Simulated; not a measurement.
**The vacancy V_O in MgO (Fm-3m) at charge −1**

Aim: the structure, spin and electronic states of V_O in MgO (Fm-3m) with charge −1. The model is a cell of 54 host atoms with 1 O taken out.

Method: plane-wave PAW DFT, r2SCAN; relaxation and single points of a defect supercell at fixed charge in a uniform background.

## Step 1: Set-up

The cell holds 53 atoms: 27 Mg and 26 O. Its edges and angles: a = 8.658 Å, b = 8.658 Å, c = 8.658 Å, α = 60.0°, β = 60.0°, γ = 60.0°. It derives from MgO (space group Fm-3m). Nearest the centre at fractional (0.500, 0.500, 0.500): Mg46 at 2.04 Å, Mg50 at 2.04 Å, Mg34 at 2.04 Å, Mg28 at 2.04 Å, Mg44 at 2.04 Å, Mg32 at 2.04 Å, O29 at 2.89 Å, O12 at 2.89 Å. The cell carries charge −1.

Known beforehand: the electronic dielectric constant, 3.24, and the static one, 10.37, from a response run on this crystal (DFPT, PBEsol) at that run's own cell.

The relaxed host is scaled by −3.0 % along all axes; the dielectric constants are those of the unstrained host.

The cell's shortest repeat is 8.7 Å.

The total moment is held at 1 μB.

## Step 2: Geometry, r2SCAN

Each atom starts 0.05 Å or so off its site in a random direction: a symmetric start keeps its symmetry, and would miss off-centre moves and Jahn–Teller distortions. Forces are taken at one point at (¼, ¼, ¼). The cell holds 1 electron more than the neutral one, with a uniform background that keeps it neutral on the whole. The electron count is odd, so at least one spin is unpaired; this run locks the moment at 1 μB.

qm1_M1.relax/input.yaml reads:

```yaml
crystal:
  lattice:
    - [0.0, 6.12190562, 6.12190562]
    - [6.12190562, 0.0, 6.12190562]
    - [6.12190562, 6.12190562, 0.0]
  atoms:
    - { symbol: Mg, position: [0.0, 0.0, 0.0] }
    - { symbol: O, position: [0.16666667, 0.16666667, 0.16666667] }
    - { symbol: Mg, position: [0.0, 0.0, 0.33333333] }
    - { symbol: O, position: [0.16666667, 0.16666667, 0.5] }
    - { symbol: Mg, position: [0.0, 0.0, 0.66666667] }
    - { symbol: O, position: [0.16666667, 0.16666667, 0.83333333] }
    - { symbol: Mg, position: [0.0, 0.33333333, 0.0] }
    - { symbol: O, position: [0.16666667, 0.5, 0.16666667] }
    - { symbol: Mg, position: [0.0, 0.33333333, 0.33333333] }
    - { symbol: O, position: [0.16666667, 0.5, 0.5] }
    - { symbol: Mg, position: [0.0, 0.33333333, 0.66666667] }
    - { symbol: O, position: [0.16666667, 0.5, 0.83333333] }
    - { symbol: Mg, position: [0.0, 0.66666667, 0.0] }
    - { symbol: O, position: [0.16666667, 0.83333333, 0.16666667] }
    - { symbol: Mg, position: [0.0, 0.66666667, 0.33333333] }
    - { symbol: O, position: [0.16666667, 0.83333333, 0.5] }
    - { symbol: Mg, position: [0.0, 0.66666667, 0.66666667] }
    - { symbol: O, position: [0.16666667, 0.83333333, 0.83333333] }
    - { symbol: Mg, position: [0.33333333, 0.0, 0.0] }
    - { symbol: O, position: [0.5, 0.16666667, 0.16666667] }
    - { symbol: Mg, position: [0.33333333, 0.0, 0.33333333] }
    - { symbol: O, position: [0.5, 0.16666667, 0.5] }
    - { symbol: Mg, position: [0.33333333, 0.0, 0.66666667] }
    - { symbol: O, position: [0.5, 0.16666667, 0.83333333] }
    - { symbol: Mg, position: [0.33333333, 0.33333333, 0.0] }
    - { symbol: O, position: [0.5, 0.5, 0.16666667] }
    - { symbol: Mg, position: [0.33333333, 0.33333333, 0.33333333] }
    - { symbol: Mg, position: [0.33333333, 0.33333333, 0.66666667] }
    - { symbol: O, position: [0.5, 0.5, 0.83333333] }
    - { symbol: Mg, position: [0.33333333, 0.66666667, 0.0] }
    - { symbol: O, position: [0.5, 0.83333333, 0.16666667] }
    - { symbol: Mg, position: [0.33333333, 0.66666667, 0.33333333] }
    - { symbol: O, position: [0.5, 0.83333333, 0.5] }
    - { symbol: Mg, position: [0.33333333, 0.66666667, 0.66666667] }
    - { symbol: O, position: [0.5, 0.83333333, 0.83333333] }
    - { symbol: Mg, position: [0.66666667, 0.0, 0.0] }
    - { symbol: O, position: [0.83333333, 0.16666667, 0.16666667] }
    - { symbol: Mg, position: [0.66666667, 0.0, 0.33333333] }
    - { symbol: O, position: [0.83333333, 0.16666667, 0.5] }
    - { symbol: Mg, position: [0.66666667, 0.0, 0.66666667] }
    - { symbol: O, position: [0.83333333, 0.16666667, 0.83333333] }
    - { symbol: Mg, position: [0.66666667, 0.33333333, 0.0] }
    - { symbol: O, position: [0.83333333, 0.5, 0.16666667] }
    - { symbol: Mg, position: [0.66666667, 0.33333333, 0.33333333] }
    - { symbol: O, position: [0.83333333, 0.5, 0.5] }
    - { symbol: Mg, position: [0.66666667, 0.33333333, 0.66666667] }
    - { symbol: O, position: [0.83333333, 0.5, 0.83333333] }
    - { symbol: Mg, position: [0.66666667, 0.66666667, 0.0] }
    - { symbol: O, position: [0.83333333, 0.83333333, 0.16666667] }
    - { symbol: Mg, position: [0.66666667, 0.66666667, 0.33333333] }
    - { symbol: O, position: [0.83333333, 0.83333333, 0.5] }
    - { symbol: Mg, position: [0.66666667, 0.66666667, 0.66666667] }
    - { symbol: O, position: [0.83333333, 0.83333333, 0.83333333] }
  host:
    repeats: [3, 3, 3]
    atoms:
      - { symbol: Mg, position: [0.0, 0.0, 0.0] }
      - { symbol: O, position: [0.5, 0.5, 0.5] }
total_charge: -1
basis:
  ecutwfc: 500
  xc_grid: 2
hamiltonian:
  xc: r2scan
  pseudopotentials: { kind: paw, paw: { folder: soft_1 } }
kpoints:
  mp_grid: { grid: [1, 1, 1], shift: [0.25, 0.25, 0.25] }
magnetization:
  spin_polarized: true
  initial_magnetization: 1
  spin_locking: { lock_magnetization: hard }
scf:
  occupations: { method: fixed }
  max_iter: 100
output:
  forces: true
  charged_corrections:
    epsilon: 3.24
    static_epsilon: 10.37
    defect_position: [0.5, 0.5, 0.5]
relax:
  f_tol: 0.02
  max_steps: 80
  random_displacement: { amplitude: 0.05, seed: 1521 }
checkpoint:
  write: "../qm1_M1.relax.run"
  compress: false
  write_wavefunctions: true
  write_every: 100000
```

On the command line:

```
$ dft run input.yaml --threads 4 --pin off --max-ram 7536MiB --backend cpu --events-out ev --progress --plain --runs-dir out
```

Numbers of over 12 decimals in the logs are rounded to 6 here.

Log:

```text
[... repeated set-up lines and file paths are left out, and long positions are rounded to six places ...]
Warning: This run holds its total moment fixed (magnetization.spin_locking.lock_magnetization: hard) and mixes its density by anderson or broyden (scf.mixing.algorithm, typed or taken by auto). [...]
Engine: dft, x86_64-unknown-linux-gnu
Pseudopotentials: kind: paw
Pseudopotential: Mg, paw, valence charge 10, recommended cutoff 500 eV (meta_gga), soft_1/Mg.paw
Pseudopotential: O, paw, valence charge 6, recommended cutoff 500 eV (meta_gga), soft_1/O.paw
Functional definition: r2SCAN
  parameter k0 = 0.174
  parameter k1 = 0.065
  parameter a1 = 4.9479
  exchange = r2scan_x(k0 = k0, k1 = k1, a1 = a1)
  correlation = r2scan_c
Crystal: 53 atoms, lattice volume = 458.870 Å³
Basis set: ecut = 500 eV, 11575 PW (Γ), exchange–correlation on 128×128×128 points (8 copies of the dense FFT grid, shifted against one another)
Bands: 267, of which v1, the nominal top of the filled ones, is band 214 counted from 1 (213 counted from 0)
Symmetry: 1 space group operations
k-points: 1
Non-local potential: Mg, projectors of the file, l = 0: 3, l = 1: 2, l = 2: 1
Non-local potential: O, projectors of the file, l = 0: 2, l = 1: 2, l = 2: 1
PAW form: soft (Blöchl's): semilocal exchange-correlation on the pseudo side does not see the compensation charge
PAW frozen core: Mg, regenerated for the run's functional (the file was generated under x = pbe(κ = 0.804, μ = 0.219515), c = pbe(β = 0.066725))
PAW frozen core: O, regenerated for the run's functional (the file was generated under x = pbe(κ = 0.804, μ = 0.219515), c = pbe(β = 0.066725))
PAW one-centre angular grid: Mg, 302 points (default); XC on 224 Gauss nodes
PAW one-centre angular grid: O, 302 points (default); XC on 160 Gauss nodes
Initial density: superposition of atomic densities (chi_scale 0.1, normalization cell, long waves kept (reshape's long-wave potential 0.30 eV rms))
Starting moments: Σ|m| = 1 μB on 53 of 53 sites
Initial wavefunctions: pseudopotential atomic-orbital guess
Functional: x = r2scan, c = r2scan; τ floored in thin density (d = 2e-4 eV/Å³)
SCF iter   1: F=—  HF=-66851.001343 eV  |F-HF|=—  |Δ(HF+E_count)|=         —  Δρ=3.94e-2 (↑3.60e-2 ↓3.94e-2)  dr2=1.70e1  dr2_τ=5.90e-1  dr2_m=4.61e-2  M=1.000 μB ∫|m|=1.004 μB  β_m=1.20  ethr=3.10e-3  ⟨swp⟩=5.0  Hψ=1583  notcnv=0  defer=100
preconditioner: auto → Resta (q_TF=auto, 2.696 Å⁻¹)  ε∞=3.0  [insulator: Δε(μ)=0.547 eV  Ē_g=17.851 eV  n_scr=168 (ndim 8)  ℏωp=25.1 eV  f_vac=0.000  ε∞_Penn≈3.0]
spin=Collinear: Resta preconditioning applied to the charge; magnetization (m = ρ↑ − ρ↓) channel mixes plain (no charge-response kernel on spin).
SCF iter   2: F=—  HF=-66856.899652 eV  |F-HF|=—  |Δ(HF+E_count)|=    5.90e0  Δρ=2.71e-2 (↑2.71e-2 ↓2.63e-2)  dr2=9.66e0  dr2_τ=7.53e-2  dr2_m=7.49e-3  M=1.000 μB ∫|m|=1.099 μB  β_m=1.20  ethr=3.10e-3  ⟨swp⟩=3.0  Hψ=952  notcnv=0  defer=100  κ⁻¹=1.0e0(r=1)
SCF iter   3: F=—  HF=-66859.975165 eV  |F-HF|=—  |Δ(HF+E_count)|=    3.08e0  Δρ=9.86e-3 (↑8.58e-3 ↓9.86e-3)  dr2=1.05e0  dr2_τ=3.16e-2  dr2_m=2.42e-2  M=1.000 μB ∫|m|=1.212 μB  β_m=1.20  ethr=2.26e-3  ⟨swp⟩=3.0  Hψ=887  notcnv=0  defer=102  κ⁻¹=1.2e-1(r=2)
SCF iter   4: F=—  HF=-66861.173782 eV  |F-HF|=—  |Δ(HF+E_count)|=    1.20e0  Δρ=6.04e-3 (↑6.04e-3 ↓4.53e-3)  dr2=5.29e-1  dr2_τ=4.26e-3  dr2_m=2.26e-2  M=1.000 μB ∫|m|=1.134 μB  β_m=1.20  ethr=2.47e-4  ⟨swp⟩=3.5  Hψ=1033  notcnv=0  defer=103  κ⁻¹=3.0e-2(r=3)
SCF iter   5: F=—  HF=-66861.190605 eV  |F-HF|=—  |Δ(HF+E_count)|=   1.68e-2  Δρ=5.17e-3 (↑5.17e-3 ↓4.03e-3)  dr2=4.25e-1  dr2_τ=3.49e-3  dr2_m=1.10e-2  M=1.000 μB ∫|m|=1.100 μB  β_m=1.20  ethr=1.24e-4  ⟨swp⟩=3.0  Hψ=500  notcnv=0  defer=103  κ⁻¹=6.9e-4(r=4)
SCF iter   6: F=—  HF=-66861.251924 eV  |F-HF|=—  |Δ(HF+E_count)|=   6.13e-2  Δρ=1.89e-3 (↑1.60e-3 ↓1.89e-3)  dr2=4.00e-2  dr2_τ=4.84e-4  dr2_m=1.52e-3  M=1.000 μB ∫|m|=1.033 μB  β_m=1.20  ethr=9.95e-5  ⟨swp⟩=4.5  Hψ=612  notcnv=0  defer=103  κ⁻¹=1.7e-4(r=5)
SCF iter   7: F=—  HF=-66861.263962 eV  |F-HF|=—  |Δ(HF+E_count)|=   1.20e-2  Δρ=9.11e-4 (↑9.11e-4 ↓8.69e-4)  dr2=7.56e-3  dr2_τ=1.24e-4  dr2_m=7.41e-5  M=1.000 μB ∫|m|=1.036 μB  β_m=1.20  ethr=9.37e-6  ⟨swp⟩=3.0  Hψ=739  notcnv=0  defer=103  κ⁻¹=1.6e-4(r=6)
SCF iter   8: F=—  HF=-66861.269426 eV  |F-HF|=—  |Δ(HF+E_count)|=   5.46e-3  Δρ=2.97e-4 (↑2.97e-4 ↓2.68e-4)  dr2=1.97e-3  dr2_τ=1.66e-5  dr2_m=4.24e-5  M=1.000 μB ∫|m|=1.042 μB  β_m=1.20  ethr=1.77e-6  ⟨swp⟩=3.5  Hψ=999  notcnv=0  defer=103  κ⁻¹=6.9e-5(r=7)
SCF iter   9: F=—  HF=-66861.269670 eV  |F-HF|=—  |Δ(HF+E_count)|=   2.45e-4  Δρ=1.81e-4 (↑1.81e-4 ↓1.75e-4)  dr2=4.33e-4  dr2_τ=6.22e-6  dr2_m=6.19e-6  M=1.000 μB ∫|m|=1.040 μB  β_m=1.20  ethr=4.61e-7  ⟨swp⟩=2.0  Hψ=597  notcnv=0  defer=103  κ⁻¹=2.5e-5(r=8)
SCF iter  10: F=—  HF=-66861.270154 eV  |F-HF|=—  |Δ(HF+E_count)|=   4.83e-4  Δρ=7.46e-5 (↑7.00e-5 ↓7.46e-5)  dr2=4.25e-5  dr2_τ=1.11e-6  dr2_m=6.15e-7  M=1.000 μB ∫|m|=1.041 μB  β_m=1.20  ethr=1.01e-7  ⟨swp⟩=2.0  Hψ=599  notcnv=0  defer=103  κ⁻¹=4.7e-6(r=8)
SCF iter  11: F=—  HF=-66861.270227 eV  |F-HF|=—  |Δ(HF+E_count)|=   7.36e-5  Δρ=3.86e-5 (↑3.86e-5 ↓3.22e-5)  dr2=1.57e-5  dr2_τ=2.37e-7  dr2_m=3.98e-7  M=1.000 μB ∫|m|=1.041 μB  β_m=1.20  ethr=9.95e-9  ⟨swp⟩=3.0  Hψ=859  notcnv=0  defer=103  κ⁻¹=2.7e-6(r=8)
SCF iter  12: F=—  HF=-66861.270238 eV  |F-HF|=—  |Δ(HF+E_count)|=   1.08e-5  Δρ=1.29e-5 (↑1.29e-5 ↓9.70e-6)  dr2=1.74e-6  dr2_τ=2.54e-8  dr2_m=5.84e-8  M=1.000 μB ∫|m|=1.041 μB  β_m=1.20  ethr=2.34e-9  ⟨swp⟩=4.0  Hψ=1398  notcnv=0  κ⁻¹=4.3e-6(r=8)
SCF iter  13: F=-66861.270240 eV  HF=-66861.270239 eV  |F-HF|=5.20e-7  |Δ(HF+E_count)|=   1.30e-6  Δρ=5.63e-6 (↑5.63e-6 ↓5.01e-6)  dr2=2.55e-7  dr2_τ=6.83e-9  dr2_m=7.44e-9  M=1.000 μB ∫|m|=1.041 μB  ethr=4.08e-10  ⟨swp⟩=4.0  Hψ=1128  notcnv=0
SCF 1 converged in 13 iterations: F = -66861.270240 eV  dr2 = 2.55e-7
  greatest PAW one-centre occupation: 1.000 electrons in one spin orbital (limit 2), on the Mg atom at site 18 (counted from 0), in its partial waves of l = 0
relax step   1: F+E_penalty+E_count = -66861.27023984 eV  Δ(F+E_penalty+E_count) = +0.000e0 eV  max|allowed force component| = 1.040e0 eV/Å  Δτ_max = 0.0000 Å  (13 SCF iters, dr2 threshold 1.00e-5 eV, accepted)
[... the SCF cycles and remarks between the steps are left out from here to the last step ...]
relax step   2: F+E_penalty+E_count = -66861.83470571 eV  Δ(F+E_penalty+E_count) = -5.645e-1 eV  max|allowed force component| = 6.886e-1 eV/Å  Δτ_max = 0.0426 Å  (8 SCF iters, dr2 threshold 6.76e-5 eV, accepted)
[...]
SCF iter   5: F=—  HF=-66862.216116 eV  |F-HF|=—  |Δ(HF+E_count)|=   2.34e-4  Δρ=8.94e-5 (↑8.94e-5 ↓8.21e-5)  dr2=1.06e-4  dr2_τ=1.29e-6  dr2_m=2.13e-6  M=1.000 μB ∫|m|=1.082 μB  β_m=1.20  ethr=2.05e-7  ⟨swp⟩=3.0  Hψ=740  notcnv=0  defer=101  κ⁻¹=6.6e-4(r=4)
SCF iter   6: F=—  HF=-66862.216148 eV  |F-HF|=—  |Δ(HF+E_count)|=   3.21e-5  Δρ=2.84e-5 (↑2.84e-5 ↓2.76e-5)  dr2=8.45e-6  dr2_τ=1.16e-7  dr2_m=4.49e-7  M=1.000 μB ∫|m|=1.083 μB  β_m=1.20  ethr=2.48e-8  ⟨swp⟩=2.0  Hψ=821  notcnv=0  defer=99  κ⁻¹=2.6e-4(r=5)
SCF iter   7: F=—  HF=-66862.216687 eV  |F-HF|=—  |Δ(HF+E_count)|=   5.39e-4  Δρ=1.18e-5 (↑1.18e-5 ↓9.93e-6)  dr2=2.22e-6  dr2_τ=1.61e-8  dr2_m=7.27e-8  M=1.000 μB ∫|m|=1.083 μB  β_m=1.20  ethr=1.98e-9  ⟨swp⟩=2.0  Hψ=871  notcnv=0  defer=98  κ⁻¹=1.1e-4(r=6)
SCF iter   8: F=—  HF=-66862.216687 eV  |F-HF|=—  |Δ(HF+E_count)|=   4.74e-7  Δρ=4.96e-6 (↑4.46e-6 ↓4.96e-6)  dr2=2.51e-7  dr2_τ=3.23e-9  dr2_m=4.19e-9  M=1.000 μB ∫|m|=1.083 μB  β_m=1.20  ethr=5.19e-10  ⟨swp⟩=2.0  Hψ=710  notcnv=0  defer=98  κ⁻¹=1.7e-5(r=7)
SCF iter   9: F=—  HF=-66862.216687 eV  |F-HF|=—  |Δ(HF+E_count)|=   8.14e-8  Δρ=3.11e-6 (↑3.11e-6 ↓2.71e-6)  dr2=1.02e-7  dr2_τ=1.34e-9  dr2_m=1.20e-9  M=1.000 μB ∫|m|=1.083 μB  β_m=1.20  ethr=2.34e-11  ⟨swp⟩=4.0  Hψ=1357  notcnv=0  κ⁻¹=4.1e-6(r=8)
SCF iter  10: F=-66862.216687 eV  HF=-66862.216687 eV  |F-HF|=3.09e-9  |Δ(HF+E_count)|=   2.92e-8  Δρ=7.72e-7 (↑7.72e-7 ↓6.57e-7)  dr2=5.50e-9  dr2_τ=1.45e-10  dr2_m=3.10e-10  M=1.000 μB ∫|m|=1.083 μB  ethr=2.34e-11  ⟨swp⟩=3.5  Hψ=1355  notcnv=0
SCF 8 converged in 10 iterations: F = -66862.216687 eV  dr2 = 5.50e-9
relax step   8: F+E_penalty+E_count = -66862.21668711 eV  Δ(F+E_penalty+E_count) = -7.626e-4 eV  max|allowed force component| = 5.580e-3 eV/Å  Δτ_max = 0.0052 Å  (10 SCF iters, accepted)
NSCF: frozen V_eff on 1 k-points
the band table was solved once a step of the walk had ended and its energy, with any forces and stress, was formed, with the checks that follow a solve (2236 applications of the Hamiltonian). They found nothing against the state; [...]
iter 1 solved again at ethr=1.26e-12 eV; its pass at ethr=3.10e-3 eV (dr2=5.40e-9 eV) is discarded
SCF iter   1: F=—  HF=-66862.216687 eV  |F-HF|=—  |Δ(HF+E_count)|=         —  Δρ=7.72e-7 (↑7.72e-7 ↓6.56e-7)  dr2=5.49e-9  dr2_τ=1.45e-10  dr2_m=3.09e-10  M=1.000 μB ∫|m|=1.083 μB  β_m=1.20  ethr=1.26e-12  ⟨swp⟩=3.0  Hψ=1917  notcnv=0
SCF iter   2: F=-66862.216687 eV  HF=-66862.216687 eV  |F-HF|=8.29e-10  |Δ(HF+E_count)|=   2.50e-9  Δρ=5.43e-7 (↑5.43e-7 ↓4.75e-7)  dr2=4.28e-9  dr2_τ=5.82e-11  dr2_m=3.28e-11  M=1.000 μB ∫|m|=1.083 μB  ethr=1.26e-12  ⟨swp⟩=2.5  Hψ=970  notcnv=0
SCF 9 converged in 2 iterations: F = -66862.216687 eV  dr2 = 4.28e-9
NSCF: frozen V_eff on 1 k-points
the band table was solved once a step of the walk had ended and its energy, with any forces and stress, was formed, with the checks that follow a solve (1574 applications of the Hamiltonian). They found nothing against the state; [...]
SCF converged after 2 iterations
Stability not checked: this state was not tested for a lower state beside it, because the mixer in use, unlike msr1, does not test its closes by its own steps (another_mixer; see scf.mixing.algorithm and scf.lower_state_search)
Magnetization: 1.0000 μB (214.0000 up, 213.0000 down)
Absolute magnetization: 1.0782 μB (∫|ρ↑−ρ↓|, with the PAW one-centre terms)
Spin contamination: 0.0070 ħ² per cell (⟨S²⟩ above its minimum at these occupations)
Per-site moments (μB) at R_I (Å): [(0.00346, 0.842560), (0.0035715, 0.842099), (0.00165602, 0.839170), [... 50 left out ...]
Free energy (F): -66862.216687 eV
Harris-Foulkes:  -66862.216687 eV  (|F-HF|=8.29e-10)
Internal energy: -66862.216687 eV  (E = F + TS)
E sigma→0 (E₀):  -66862.216687 eV
Fermi energy:    15.739510 (↑ 15.739510, ↓ 11.604265) eV
--- Per-component energies (eV) ---
  E_band       = -7978.795880
  E_kinetic    = 6524.701728
  E_local      = -44435.452845  (includes V_loc(G=0)·N_el)
  E_nonlocal   = 6618.229304
  E_hartree    = 14785.944860
  E_xc         = -2626.459055
  E_vxc        = -3780.166116  (∫ρ·V_xc dr)
  E_paw        = -12497.417670  (= ΣΔE_a)
  E_vpaw       = -2716.158743  (= ΣTr[D̂ρ^β])
  E_aug_tail   = 0.007076  (compensation charges beyond the density's cutoff)
  E_vtau       = 238.155090  (kinetic-family band-sum trace: ∫τ·v_τ [+ j·A + Jᵃ·Aᵃ] dr)
  E_ewald      = -35230.231997
  E_core_change = -1.538087  (= ΣΔE_core)
  E_smearing   = -0.000000  (= −TS)
  E_closure    = 0.000000  (closes the sum)
  E_deformation_potential = -19.877725  (in the stress; not in F)
  Σ components = -66862.216687   (vs F -66862.216687, Δ=0.00e0)
--- Forces (eV/Å), atoms counted from 1 ---
  atom   1  Mg    -0.00012484     0.00204849     0.00051476
  atom   2  O     -0.00078371    -0.00084706    -0.00143062
  [... 9 atoms left out ...]
  atom  12  O      0.00023228     0.00048845     0.00156096
  [... 3 atoms left out ...]
  atom  16  O      0.00052141    -0.00145911     0.00007129
  [... 11 atoms left out ...]
  atom  28  Mg    -0.00115866    -0.00045237     0.00568490
  atom  29  O      0.00211460     0.00136732    -0.00041814
  [... 1 atom left out ...]
  atom  31  O     -0.00047985     0.00015118    -0.00032452
  atom  32  Mg    -0.00234707     0.00429707    -0.00307598
  [... 1 atom left out ...]
  atom  34  Mg    -0.00433203     0.00087168     0.00186025
  [... 9 atoms left out ...]
  atom  44  Mg     0.00499259    -0.00070948    -0.00115426
  [... 1 atom left out ...]
  atom  46  Mg     0.00052143    -0.00532262     0.00044924
  [... 3 atoms left out ...]
  atom  50  Mg     0.00082270     0.00134493    -0.00494728
  [... 3 atoms left out ...]
  max |Σ_I F_I| component: 7.58e-3 eV/Å
--- Charged-cell corrections in eV (Makov–Payne, q = -1.000 e, ε = 10.370) ---
  F (periodic)     = -66862.216687  (uncorrected; the corrections below are reported, never added to it)
  E_corr1          = +0.259988  (monopole, q²α_M/2εL)
  F Makov-Payne    = -66861.956699  (F + E_corr1; no measured alignment; for a localised charge, not one spread in a band: unchecked)
  no potential alignment in this run, which stands beside a crystal: run the host's input off dft write-host-input, and read the two finished runs by dft place-levels (neither reads a slab, a wire or a sheet, whose cell leaves a vacuum)
--- Band table (eV) ---
  k-point 0 ↑: bands = ["-66.0356", "-65.9871", "-65.9844", "-65.9836", [... 259 left out ...] "22.8815", "23.2207", "23.3210", "23.3211"]
  k-point 0 ↓: bands = ["-66.0326", "-65.9856", "-65.9829", "-65.9821", [... 259 left out ...] "22.9399", "23.3072", "23.3767", "23.3769"]
--- Relaxed structure (8 steps of the walk, 6 accepted, 0 SCFs on fresh bases) ---
  F+E_penalty+E_count = -66862.21668711 eV   max|allowed force component| = 5.580e-3 eV/Å
  atoms:
    - { symbol: Mg, position: [-0.000268, -7.666320182364163e-5, -0.000207] }
    - { symbol: O, position: [0.166418, 0.166585, 0.166479] }
    [... 9 atoms left out ...]
    - { symbol: O, position: [0.165926, 0.499904, 0.833638] }
    [... 3 atoms left out ...]
    - { symbol: O, position: [0.165952, 0.833719, 0.499821] }
    [... 11 atoms left out ...]
    - { symbol: Mg, position: [0.335266, 0.335421, 0.661723] }
    - { symbol: O, position: [0.498872, 0.499027, 0.838541] }
    [... 1 atom left out ...]
    - { symbol: O, position: [0.499751, 0.833739, 0.165995] }
    - { symbol: Mg, position: [0.335289, 0.661831, 0.335331] }
    [... 1 atom left out ...]
    - { symbol: Mg, position: [0.337862, 0.664375, 0.664308] }
    [... 9 atoms left out ...]
    - { symbol: Mg, position: [0.661659, 0.335428, 0.335330] }
    [... 1 atom left out ...]
    - { symbol: Mg, position: [0.664250, 0.338013, 0.664307] }
    [... 3 atoms left out ...]
    - { symbol: Mg, position: [0.664245, 0.664398, 0.337914] }
    [... 3 atoms left out ...]
```

Wall time 4.2 min (4 threads of Intel Xeon Platinum 8259CL at 2.50GHz (Skylake/Cascade Lake), shared host); peak memory 2.2 GiB.

Relaxation path:

```
step  energy less that of the first step (eV)  largest force component (eV/Å)
   1                                   0.0000                          1.0399
   2                                  -0.5645                          0.6886
   3                                  -0.9340                          0.0856
   4                                  -0.9295                          0.1448
   5                                  -0.9400                          0.0591
   6                                  -0.9457                          0.0263
   7                                  -0.9422                          0.1022
   8                                  -0.9464                          0.0056
```

Relaxation steps 4, 7 were tried and not accepted.

The atoms that moved most (Å, from the sites as typed, ahead of the random displacement, the mean shift of all atoms taken out):

| atom | dx | dy | dz | length |
| --- | --- | --- | --- | --- |
| O45 | -0.011 | 0.028 | 0.028 | 0.041 |
| O29 | 0.028 | 0.028 | -0.011 | 0.041 |
| O22 | -0.028 | 0.011 | -0.028 | 0.040 |
| O26 | -0.028 | -0.027 | 0.011 | 0.040 |
| O33 | 0.027 | -0.011 | 0.028 | 0.040 |
| O10 | 0.011 | -0.027 | -0.027 | 0.040 |
| Mg34 | -0.027 | 0.016 | 0.016 | 0.035 |
| Mg50 | 0.016 | 0.016 | -0.027 | 0.035 |

The largest force component ends at 0.0056 eV/Å, within the tolerance of 0.02 eV/Å. The energy fell by 0.95 eV, counted from the randomly displaced start.

The atoms nearest to the centre after the run:

```csv
atom,distance (Å)
Mg46,2.011
Mg50,2.012
Mg34,2.012
Mg44,2.016
Mg28,2.016
Mg32,2.017
O39,2.889
O24,2.890
O43,2.890
O12,2.890
O31,2.891
O16,2.891
O45,2.922
O29,2.922
O33,2.922
O22,2.927
```

(Part 1 of 2 ends here.)

[Logs are printed without paths, hosts, clocks, repeated set-up lines and the standing remarks that a program may print on its own settings, such as how far it seeks lower states.]

[Hosts, paths, dates, database ids (printed as entryN), source tags and the programs' standing remarks are cut or masked in the printed files.]

[A defect's name tells the site on which it was built; relaxed atoms can leave that site.]

[For some hosts the program warned that the k-mesh of the response run may be too coarse for force constants and the static dielectric constant; such warnings are not shown here.]
